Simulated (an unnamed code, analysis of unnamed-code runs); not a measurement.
# Na2WO4 (Fd-3m):Ir_W (−2), core-level shifts

Aim: core-level binding energies of the atoms next to Ir_W in Na2WO4 (Fd-3m), against far atoms. Model: a cell of 56 host atoms with 1 W taken out and 1 Ir put in, relaxed beforehand.

Method: plane-wave PAW DFT, PBEsol; single point of a charged defect supercell with a full core hole on one atom; PAW set soft_1, in the unnamed code.

## Step 1: The structure

The cell holds 56 atoms: 16 Na, 7 W, 1 Ir and 32 O. Cell: a = 9.109 Å, b = 9.109 Å, c = 9.109 Å, α = 90.0°, β = 90.0°, γ = 90.0°. It derives from Na2WO4 (space group Fd-3m). Nearest the centre at fractional (0.500, 0.500, 0.500): Ir24 at 0.41 Å, O53 at 1.72 Å, O47 at 1.93 Å, O42 at 1.93 Å, O52 at 1.94 Å, Na5 at 3.55 Å, Na1 at 3.55 Å, Na9 at 3.56 Å. The cell carries charge −2.

The cell's shortest repeat is 9.1 Å.

## Step 2: A core hole on one atom

The cell is charged (−2), so each hole is a run of its own, at one more unit of charge.

File core.qm2_M1.O_a/input.yaml:

```yaml
crystal:
  lattice:
    - [9.10882359, 0.0, 0.0]
    - [0.0, 9.10882359, 0.0]
    - [0.0, 0.0, 9.10882359]
  atoms:
    - { symbol: Na, position: [0.14583239316, 0.38502777322, 0.38403573956] }
    - { symbol: Na, position: [0.12172083007, 0.87297042519, 0.87201757054] }
    - { symbol: Na, position: [0.62183266812, 0.37557861292, 0.86822918534] }
    - { symbol: Na, position: [0.62183370202, 0.86918042767, 0.37463323754] }
    - { symbol: Na, position: [0.38443171681, 0.14625498508, 0.38395460016] }
    - { symbol: Na, position: [0.37498957002, 0.62237652782, 0.8681935561] }
    - { symbol: Na, position: [0.87241080584, 0.12225741784, 0.87202081079] }
    - { symbol: Na, position: [0.86863677946, 0.62233281233, 0.37460126021] }
    - { symbol: Na, position: [0.38443647032, 0.38493454767, 0.14522883674] }
    - { symbol: Na, position: [0.37500924789, 0.86916894506, 0.62143714896] }
    - { symbol: Na, position: [0.86867896549, 0.37554907068, 0.62141134619] }
    - { symbol: Na, position: [0.87241282605, 0.87295968388, 0.12132160242] }
    - { symbol: Na, position: [0.12913172747, 0.12972996112, 0.1287550441] }
    - { symbol: Na, position: [0.12632144345, 0.62145985103, 0.62049258295] }
    - { symbol: Na, position: [0.62085041279, 0.12687765716, 0.62040351884] }
    - { symbol: Na, position: [0.62083296704, 0.62136240895, 0.12590668027] }
    - { symbol: W, position: [0.247610322, 0.24814648964, 0.75316987691] }
    - { symbol: W, position: [0.24755959234, 0.75415606365, 0.2471753032] }
    - { symbol: W, position: [0.75359815626, 0.24809978354, 0.24714734724] }
    - { symbol: W, position: [0.73920996918, 0.73975866306, 0.73879438303] }
    - { symbol: W, position: [-0.00040906297, 0.00013335644, 0.50005674008] }
    - { symbol: W, position: [-0.00042854227, 0.50099755445, -0.00085025651] }
    - { symbol: W, position: [0.50044587042, 8.504131e-05, -0.0008917835] }
    - { symbol: Ir, position: [0.52568482568, 0.52616670289, 0.52520852137] }
    - { symbol: O, position: [0.35775708331, 0.12931456293, 0.64332228627] }
    - { symbol: O, position: [0.35769890167, 0.64431715554, 0.12832580964] }
    - { symbol: O, position: [0.86781290638, 0.13475469078, 0.13380915401] }
    - { symbol: O, position: [0.86870018316, 0.63482940052, 0.63385961283] }
    - { symbol: O, position: [0.12877081753, 0.35829363888, 0.64331975738] }
    - { symbol: O_a, position: [0.13421715004, 0.86838665009, 0.13384839694] }
    - { symbol: O, position: [0.64378464823, 0.35824910497, 0.12827870212] }
    - { symbol: O, position: [0.63425084063, 0.86920711641, 0.63383659596] }
    - { symbol: O, position: [0.13424653896, 0.13480984828, 0.86737807577] }
    - { symbol: O, position: [0.12870103801, 0.64432748074, 0.35732008156] }
    - { symbol: O, position: [0.64376033519, 0.12926403282, 0.35731466651] }
    - { symbol: O, position: [0.63422993988, 0.63478968676, 0.86821600187] }
    - { symbol: O, position: [0.35952674657, 0.3600582272, 0.8689059672] }
    - { symbol: O, position: [0.35949677373, 0.86986681735, 0.35908669841] }
    - { symbol: O, position: [0.8693509509, 0.36000491244, 0.3590487945] }
    - { symbol: O, position: [0.85369823981, 0.85427471377, 0.85333362141] }
    - { symbol: O, position: [0.38899864786, 0.11391046971, 0.11292742316] }
    - { symbol: O, position: [0.37095894546, 0.61941395308, 0.61846956656] }
    - { symbol: O, position: [0.88602079393, 0.11288695641, 0.61350535303] }
    - { symbol: O, position: [0.88600364375, 0.61443944449, 0.11191417586] }
    - { symbol: O, position: [0.11340656151, 0.38957275997, 0.11298376981] }
    - { symbol: O, position: [0.11235764945, 0.88657666159, 0.61351176993] }
    - { symbol: O, position: [0.61898034544, 0.37152215652, 0.61854569802] }
    - { symbol: O, position: [0.6138790031, 0.88653668148, 0.1119035735] }
    - { symbol: O, position: [0.11343066659, 0.11396711625, 0.38863394235] }
    - { symbol: O, position: [0.11234647991, 0.61445470021, 0.88560186808] }
    - { symbol: O, position: [0.61387650885, 0.11288111733, 0.88556500168] }
    - { symbol: O, position: [0.61896927349, 0.61947654557, 0.37052968765] }
    - { symbol: O, position: [0.39080560578, 0.39127135163, 0.39018310519] }
    - { symbol: O, position: [0.38474316752, 0.88823608707, 0.88724333559] }
    - { symbol: O, position: [0.88771489166, 0.38530887085, 0.88729074445] }
    - { symbol: O, position: [0.88771919632, 0.88827748186, 0.38437361834] }
total_charge: -1
basis:
  ecutwfc: 420
  xc_grid: 2
hamiltonian:
  xc: pbesol
  pseudopotentials:
    kind: paw
    core_hole: { O_a: "1s" }
    paw: { folder: soft_1 }
    xc_functional: pbe
kpoints:
  mp_grid: { grid: [1, 1, 1] }
magnetization:
  spin_polarized: true
  initial_magnetization: 1
  spin_locking: { lock_magnetization: hard }
scf:
  occupations: { method: fermi_dirac, width: 0.01 }
  max_iter: 100
output: {}
```

Launch:

```
> dft run input.yaml --threads 4 --pin off --max-ram 11304MiB --backend cpu --events-out ev --progress --plain --runs-dir out
```

Numbers of over 12 decimals in the logs are rounded to 6 here.

Log:

```text
[... repeated set-up lines and file paths are left out, and long positions are rounded to six places ...]
Engine: dft, aarch64-unknown-linux-gnu
Pseudopotentials: kind: paw
Pseudopotential: Na, paw, valence charge 9, recommended cutoff 420 eV (normal), soft_1/Na.paw
Pseudopotential: W, paw, valence charge 14, recommended cutoff 420 eV (normal), soft_1/W.paw
Pseudopotential: Ir, paw, valence charge 17, recommended cutoff 420 eV (normal), soft_1/Ir.paw
Pseudopotential: O, paw, valence charge 6, recommended cutoff 420 eV (normal), soft_1/O.paw
Pseudopotential: O_a, paw, valence charge 7, recommended cutoff 420 eV (normal), soft_1/O.paw, 1s core hole on 1 atom (core spin parallel to the valence's): core energy change +676.483914 eV an atom, in the total energy; [...]
Several datasets of one element share the cell: O, O_a
Functional definition: PBEsol
  exchange = pbesol_x
  correlation = pbesol_c
Crystal: 56 atoms, lattice volume = 755.765 Å³
Basis set: ecut = 420 eV, 14771 PW (Γ), exchange–correlation on 128×128×128 points (8 copies of the dense FFT grid, shifted against one another)
Bands: 283, of which v1, the nominal top of the filled ones, is band 227 counted from 1 (226 counted from 0)
Symmetry: 1 space group operations
Space group: P1 (ITA 1), of the structure as read, at distance tolerance 9.1e-5 Å
Magnetic group: BNS 1.1 (UNI 1), of the structure as read, at distance tolerance 9.1e-5 Å
k-points: 1
Non-local potential: Na, projectors of the file, l = 0: 3, l = 1: 2, l = 2: 1
Non-local potential: W, projectors of the file, l = 0: 3, l = 1: 2, l = 2: 2, l = 3: 1
Non-local potential: Ir, projectors of the file, l = 0: 3, l = 1: 2, l = 2: 2, l = 3: 1
Non-local potential: O, projectors of the file, l = 0: 2, l = 1: 2, l = 2: 1
Non-local potential: O_a, projectors of the file, l = 0: 2, l = 1: 2, l = 2: 1
PAW form: soft (Blöchl's): semilocal exchange-correlation on the pseudo side does not see the compensation charge
PAW frozen core: Na, regenerated for the run's functional, and the local potential with it (the file was generated under x = pbe(κ = 0.804, μ = 0.219515), c = pbe(β = 0.066725))
PAW frozen core: W, regenerated for the run's functional, and the local potential with it (the file was generated under x = pbe(κ = 0.804, μ = 0.219515), c = pbe(β = 0.066725))
PAW frozen core: Ir, regenerated for the run's functional, and the local potential with it (the file was generated under x = pbe(κ = 0.804, μ = 0.219515), c = pbe(β = 0.066725))
PAW frozen core: O, regenerated for the run's functional, and the local potential with it (the file was generated under x = pbe(κ = 0.804, μ = 0.219515), c = pbe(β = 0.066725))
PAW frozen core: O_a, regenerated for the run's functional, and the local potential with it (the file was generated under x = pbe(κ = 0.804, μ = 0.219515), c = pbe(β = 0.066725))
PAW one-centre angular grid: Na, 110 points (default); XC on 64 Gauss nodes
PAW one-centre angular grid: W, 590 points (default); XC on 64 Gauss nodes
PAW one-centre angular grid: Ir, 590 points (default); XC on 64 Gauss nodes
PAW one-centre angular grid: O, 110 points (default); XC on 64 Gauss nodes
PAW one-centre angular grid: O_a, 110 points (default); XC on its mesh's 2293 points in the sphere
Initial density: superposition of atomic densities (chi_scale 0.1, normalization cell, long waves kept (reshape's long-wave potential 0.31 eV rms))
Starting moments: Σ|m| = 1 μB on 56 of 56 sites
Initial wavefunctions: pseudopotential atomic-orbital guess
Functional: x = pbesol(κ = 0.804, μ = 0.123457), c = pbesol(β = 0.046)
SCF iter   1: F=—  HF=-124713.084696 eV  |F-HF|=—  |Δ(HF+E_count)|=         —  Δρ=5.88e-2 (↑5.60e-2 ↓5.88e-2)  dr2=1.80e2  dr2_m=3.02e-1  M=1.000 μB ∫|m|=1.273 μB  β_m=0.30  ethr=3.10e-3  ⟨swp⟩=6.0  Hψ=1985  notcnv=0
preconditioner: auto → Resta (q_TF=auto, 2.505 Å⁻¹)  ε∞=3.8  [insulator: Δε(μ)=0.414 eV  Ē_g=12.927 eV  σ=0.010 eV  W_gap=1.00  n_scr=202 (ndim 8)  ℏωp=21.8 eV  f_vac=0.000  D(μ)=0.00/eV (n_scr^D=0)  ε∞_Penn≈3.8]
spin=Collinear: Resta preconditioning applied to the charge; magnetization (m = ρ↑ − ρ↓) channel mixes plain (no charge-response kernel on spin).
SCF iter   2: F=—  HF=-124677.803658 eV  |F-HF|=—  |Δ(HF+E_count)|=    3.53e1  Δρ=3.29e-2 (↑3.15e-2 ↓3.29e-2)  dr2=5.50e1  dr2_m=1.65e-1  M=1.000 μB ∫|m|=1.289 μB  β_m=0.45  ethr=3.10e-3  ⟨swp⟩=3.0  Hψ=1038  notcnv=0  defer=96
SCF iter   3: F=—  HF=-124661.750809 eV  |F-HF|=—  |Δ(HF+E_count)|=    1.61e1  Δρ=1.15e-2 (↑1.12e-2 ↓1.15e-2)  dr2=6.29e0  dr2_m=2.22e-2  M=1.000 μB ∫|m|=1.311 μB  β_m=0.56  ethr=3.10e-3  ⟨swp⟩=3.0  Hψ=1027  notcnv=0  defer=103
SCF iter   4: F=—  HF=-124659.860492 eV  |F-HF|=—  |Δ(HF+E_count)|=    1.89e0  Δρ=1.69e-2 (↑1.69e-2 ↓7.95e-3)  dr2=8.02e0  dr2_m=2.65e-1  M=1.000 μB ∫|m|=1.239 μB  β_m=0.68  ethr=1.39e-3  ⟨swp⟩=6.0  Hψ=884  notcnv=0  defer=99
SCF iter   5: F=—  HF=-124660.526101 eV  |F-HF|=—  |Δ(HF+E_count)|=   6.66e-1  Δρ=1.06e-2 (↑1.06e-2 ↓6.04e-3)  dr2=4.66e0  dr2_m=7.22e-2  M=1.000 μB ∫|m|=1.344 μB  β_m=0.57  ethr=1.39e-3  ⟨swp⟩=4.0  Hψ=965  notcnv=0  defer=98
SCF iter   6: F=—  HF=-124659.950253 eV  |F-HF|=—  |Δ(HF+E_count)|=   5.76e-1  Δρ=7.62e-3 (↑7.62e-3 ↓4.12e-3)  dr2=1.96e0  dr2_m=5.05e-2  M=1.000 μB ∫|m|=1.350 μB  β_m=0.55  ethr=1.03e-3  ⟨swp⟩=2.0  Hψ=673  notcnv=0  defer=101
SCF iter   7: F=—  HF=-124659.740291 eV  |F-HF|=—  |Δ(HF+E_count)|=   2.10e-1  Δρ=6.27e-3 (↑6.27e-3 ↓2.32e-3)  dr2=1.41e0  dr2_m=3.90e-2  M=1.000 μB ∫|m|=1.356 μB  β_m=0.65  ethr=4.34e-4  ⟨swp⟩=3.5  Hψ=556  notcnv=0  defer=101
SCF iter   8: F=—  HF=-124659.554435 eV  |F-HF|=—  |Δ(HF+E_count)|=   1.86e-1  Δρ=4.42e-3 (↑4.42e-3 ↓1.43e-3)  dr2=6.85e-1  dr2_m=2.18e-2  M=1.000 μB ∫|m|=1.354 μB  β_m=0.73  ethr=3.12e-4  ⟨swp⟩=2.5  Hψ=664  notcnv=0  defer=102
SCF iter   9: F=—  HF=-124659.459287 eV  |F-HF|=—  |Δ(HF+E_count)|=   9.51e-2  Δρ=1.41e-3 (↑1.41e-3 ↓9.70e-4)  dr2=6.28e-2  dr2_m=2.25e-3  M=1.000 μB ∫|m|=1.291 μB  β_m=0.60  ethr=1.51e-4  ⟨swp⟩=5.5  Hψ=687  notcnv=0  defer=102
SCF iter  10: F=—  HF=-124659.458271 eV  |F-HF|=—  |Δ(HF+E_count)|=   1.02e-3  Δρ=1.60e-3 (↑1.60e-3 ↓4.96e-4)  dr2=8.92e-2  dr2_m=3.37e-3  M=1.000 μB ∫|m|=1.320 μB  β_m=0.60  ethr=1.39e-5  ⟨swp⟩=8.0  Hψ=1041  notcnv=0  defer=96
[...]
SCF iter  15: F=—  HF=-124659.455690 eV  |F-HF|=—  |Δ(HF+E_count)|=   2.19e-4  Δρ=9.88e-5 (↑9.88e-5 ↓7.10e-5)  dr2=2.38e-4  dr2_m=2.27e-5  M=1.000 μB ∫|m|=1.297 μB  β_m=0.44  ethr=3.02e-6  ⟨swp⟩=2.0  Hψ=474  notcnv=0  defer=96
SCF iter  16: F=—  HF=-124659.455998 eV  |F-HF|=—  |Δ(HF+E_count)|=   3.07e-4  Δρ=8.11e-4 (↑8.11e-4 ↓7.48e-5)  dr2=1.43e-2  dr2_m=1.07e-3  M=1.000 μB ∫|m|=1.305 μB  β_m=0.44  ethr=5.25e-8  ⟨swp⟩=2.0  Hψ=877  notcnv=0  defer=96
SCF iter  17: F=—  HF=-124659.455790 eV  |F-HF|=—  |Δ(HF+E_count)|=   2.08e-4  Δρ=4.07e-4 (↑4.07e-4 ↓5.28e-5)  dr2=4.01e-3  dr2_m=2.59e-4  M=1.000 μB ∫|m|=1.301 μB  β_m=0.31  ethr=5.25e-8  ⟨swp⟩=2.0  Hψ=959  notcnv=0  defer=96
SCF iter  18: F=—  HF=-124659.455709 eV  |F-HF|=—  |Δ(HF+E_count)|=   8.05e-5  Δρ=5.78e-5 (↑5.78e-5 ↓2.25e-5)  dr2=8.57e-5  dr2_m=5.89e-6  M=1.000 μB ∫|m|=1.298 μB  β_m=0.65  ethr=5.25e-8  ⟨swp⟩=2.0  Hψ=661  notcnv=0  defer=96
SCF iter  19: F=—  HF=-124659.457420 eV  |F-HF|=—  |Δ(HF+E_count)|=   1.71e-3  Δρ=4.36e-5 (↑4.36e-5 ↓1.19e-5)  dr2=5.35e-5  dr2_m=2.58e-6  M=1.000 μB ∫|m|=1.299 μB  β_m=0.57  ethr=1.89e-8  ⟨swp⟩=2.0  Hψ=919  notcnv=0  defer=96
SCF iter  20: F=—  HF=-124659.457418 eV  |F-HF|=—  |Δ(HF+E_count)|=   1.12e-6  Δρ=1.19e-5 (↑1.19e-5 ↓8.78e-6)  dr2=3.36e-6  dr2_m=2.52e-7  M=1.000 μB ∫|m|=1.299 μB  β_m=0.49  ethr=1.18e-8  ⟨swp⟩=2.0  Hψ=503  notcnv=0  defer=96
SCF iter  21: F=—  HF=-124659.457418 eV  |F-HF|=—  |Δ(HF+E_count)|=   9.25e-8  Δρ=1.66e-5 (↑1.66e-5 ↓2.94e-6)  dr2=5.47e-6  dr2_m=4.67e-7  M=1.000 μB ∫|m|=1.299 μB  β_m=0.49  ethr=7.41e-10  ⟨swp⟩=2.0  Hψ=671  notcnv=0  defer=96
SCF iter  22: F=—  HF=-124659.457418 eV  |F-HF|=—  |Δ(HF+E_count)|=   7.01e-8  Δρ=6.01e-6 (↑6.01e-6 ↓1.93e-6)  dr2=8.06e-7  dr2_m=6.58e-8  M=1.000 μB ∫|m|=1.299 μB  β_m=0.48  ethr=7.41e-10  ⟨swp⟩=1.0  Hψ=470  notcnv=0  defer=96
SCF iter  23: F=—  HF=-124659.457418 eV  |F-HF|=—  |Δ(HF+E_count)|=   8.47e-9  Δρ=2.11e-6 (↑2.11e-6 ↓9.80e-7)  dr2=1.05e-7  dr2_m=6.83e-9  M=1.000 μB ∫|m|=1.299 μB  β_m=0.40  ethr=1.78e-10  ⟨swp⟩=1.5  Hψ=475  notcnv=0  defer=96
SCF iter  24: F=-124659.457418 eV  HF=-124659.457418 eV  |F-HF|=4.51e-9  |Δ(HF+E_count)|=   2.24e-9  Δρ=5.97e-7 (↑5.97e-7 ↓2.68e-7)  dr2=6.88e-9  dr2_m=5.61e-10  M=1.000 μB ∫|m|=1.299 μB  ethr=2.21e-11  ⟨swp⟩=2.0  Hψ=975  notcnv=0
SCF 1 converged in 24 iterations: F = -124659.457418 eV  dr2 = 6.88e-9
  greatest PAW one-centre occupation: 1.000 electrons in one spin orbital (limit 2), on the Ir atom at site 23 (counted from 0), in its partial waves of l = 0
SCF converged after 24 iterations
Stability checked in part: among states of this total moment the steps that led to this state did not find it unstable. No probe was made; neither looks for a lower state of another moment (fixed_total_moment; see scf.lower_state_search)
Magnetization: 1.0000 μB (227.0000 up, 226.0000 down)
Absolute magnetization: 1.3084 μB (∫|ρ↑−ρ↓|, with the PAW one-centre terms)
Spin contamination: 0.0164 ħ² per cell (⟨S²⟩ above its minimum at these occupations)
Per-site moments (μB) at R_I (Å): [(0.00259512, 0.921048), (-0.000435537, 0.973288), (-9.350468187250479e-6, 0.938343), [... 53 left out ...]
Free energy (F): -124659.457418 eV
Harris-Foulkes:  -124659.457418 eV  (|F-HF|=4.51e-9)
Internal energy: -124659.455045 eV  (E = F + TS)
E sigma→0 (E₀):  -124659.456231 eV
Entropy (-TS):   -0.002374 eV (-0.042 meV/atom)
Fermi energy:    8.096801 (↑ 8.095781, ↓ 8.178471) eV
--- Per-component energies (eV) ---
  E_band       = -5940.529756
  E_kinetic    = 10683.778137
  E_local      = -43326.752392  (includes V_loc(G=0)·N_el)
  E_nonlocal   = 6215.819939
  E_hartree    = 15199.066838
  E_xc         = -4928.538041
  E_vxc        = -5519.510695  (∫ρ·V_xc dr)
  E_paw        = -77798.385540  (= ΣΔE_a)
  E_vpaw       = -4392.025376  (= ΣTr[D̂ρ^β])
  E_aug_tail   = 0.027220  (compensation charges beyond the density's cutoff)
  E_ewald      = -31384.742498
  E_core_change = 680.271292  (= ΣΔE_core)
  E_smearing   = -0.002374  (= −TS)
  E_closure    = -0.000000  (closes the sum)
  E_deformation_potential = -14.099689  (in the stress; not in F)
  Σ components = -124659.457418   (vs F -124659.457418, Δ=0.00e0)
```

Run time: 25 s. Hardware: 4 threads of Arm Neoverse V1, shared host; peak memory 1.4 GiB.

Reading the cycles: dr2 is the Hartree energy of the density residual (eV), the measure of convergence; HF is the Harris–Foulkes estimate of the energy, which meets the free energy F at convergence.

## Step 3: The other atoms

The same input with the label on another atom. Differences of total energies between atoms of one element are shifts of the binding energy; the hole's own image term cancels, but its interaction with the images of the charged defect depends on where it sits, and is left in.

```csv
atom,shell,distance (Å),shift from the farthest atom (eV),time
Na5,1s,3.55,-0.76,17 s
Na3,1s,3.71,-0.47,18 s
Na12,1s,5.91,+0.00,20 s
O53,1s,1.72,-3.58,17 s
O47,1s,1.93,-1.59,23 s
O30,1s,5.79,+0.00,25 s
```

## Step 4: Results

```
shift of O 1s on O53, 1.7 Å from the centre  : -3.58 eV
shift of O 1s on O47, 1.9 Å from the centre  : -1.59 eV
shift of Na 1s on Na5, 3.6 Å from the centre : -0.76 eV
shift of Na 1s on Na3, 3.7 Å from the centre : -0.47 eV
```

**Reading.** The largest shift is -3.58 eV, on O53: a lower binding energy, as for an atom that has gained charge or whose hole is screened by the defect's electrons. Total-energy differences hold the final-state screening. The far atom is only some ångströms off, so it stands for the bulk roughly; holes see their images. What this leaves open: sampling at the zone centre alone can move energies of charged and open-shell states by tenths of an eV or more in cells of this size; PBEsol makes the gap too small and tends to spread out bound carriers; spin–orbit coupling, which can matter with heavy atoms, is left out.

[Logs are printed without paths, hosts, clocks, repeated set-up lines and the standing remarks that a program may print on its own settings, such as how far it seeks lower states.]

[Hosts, paths, dates, database ids (printed as entryN), source tags and the programs' standing remarks are cut or masked in the printed files.]

[For some hosts the program warned that the k-mesh of the response run may be too coarse for force constants and the static dielectric constant; such warnings are not shown here.]
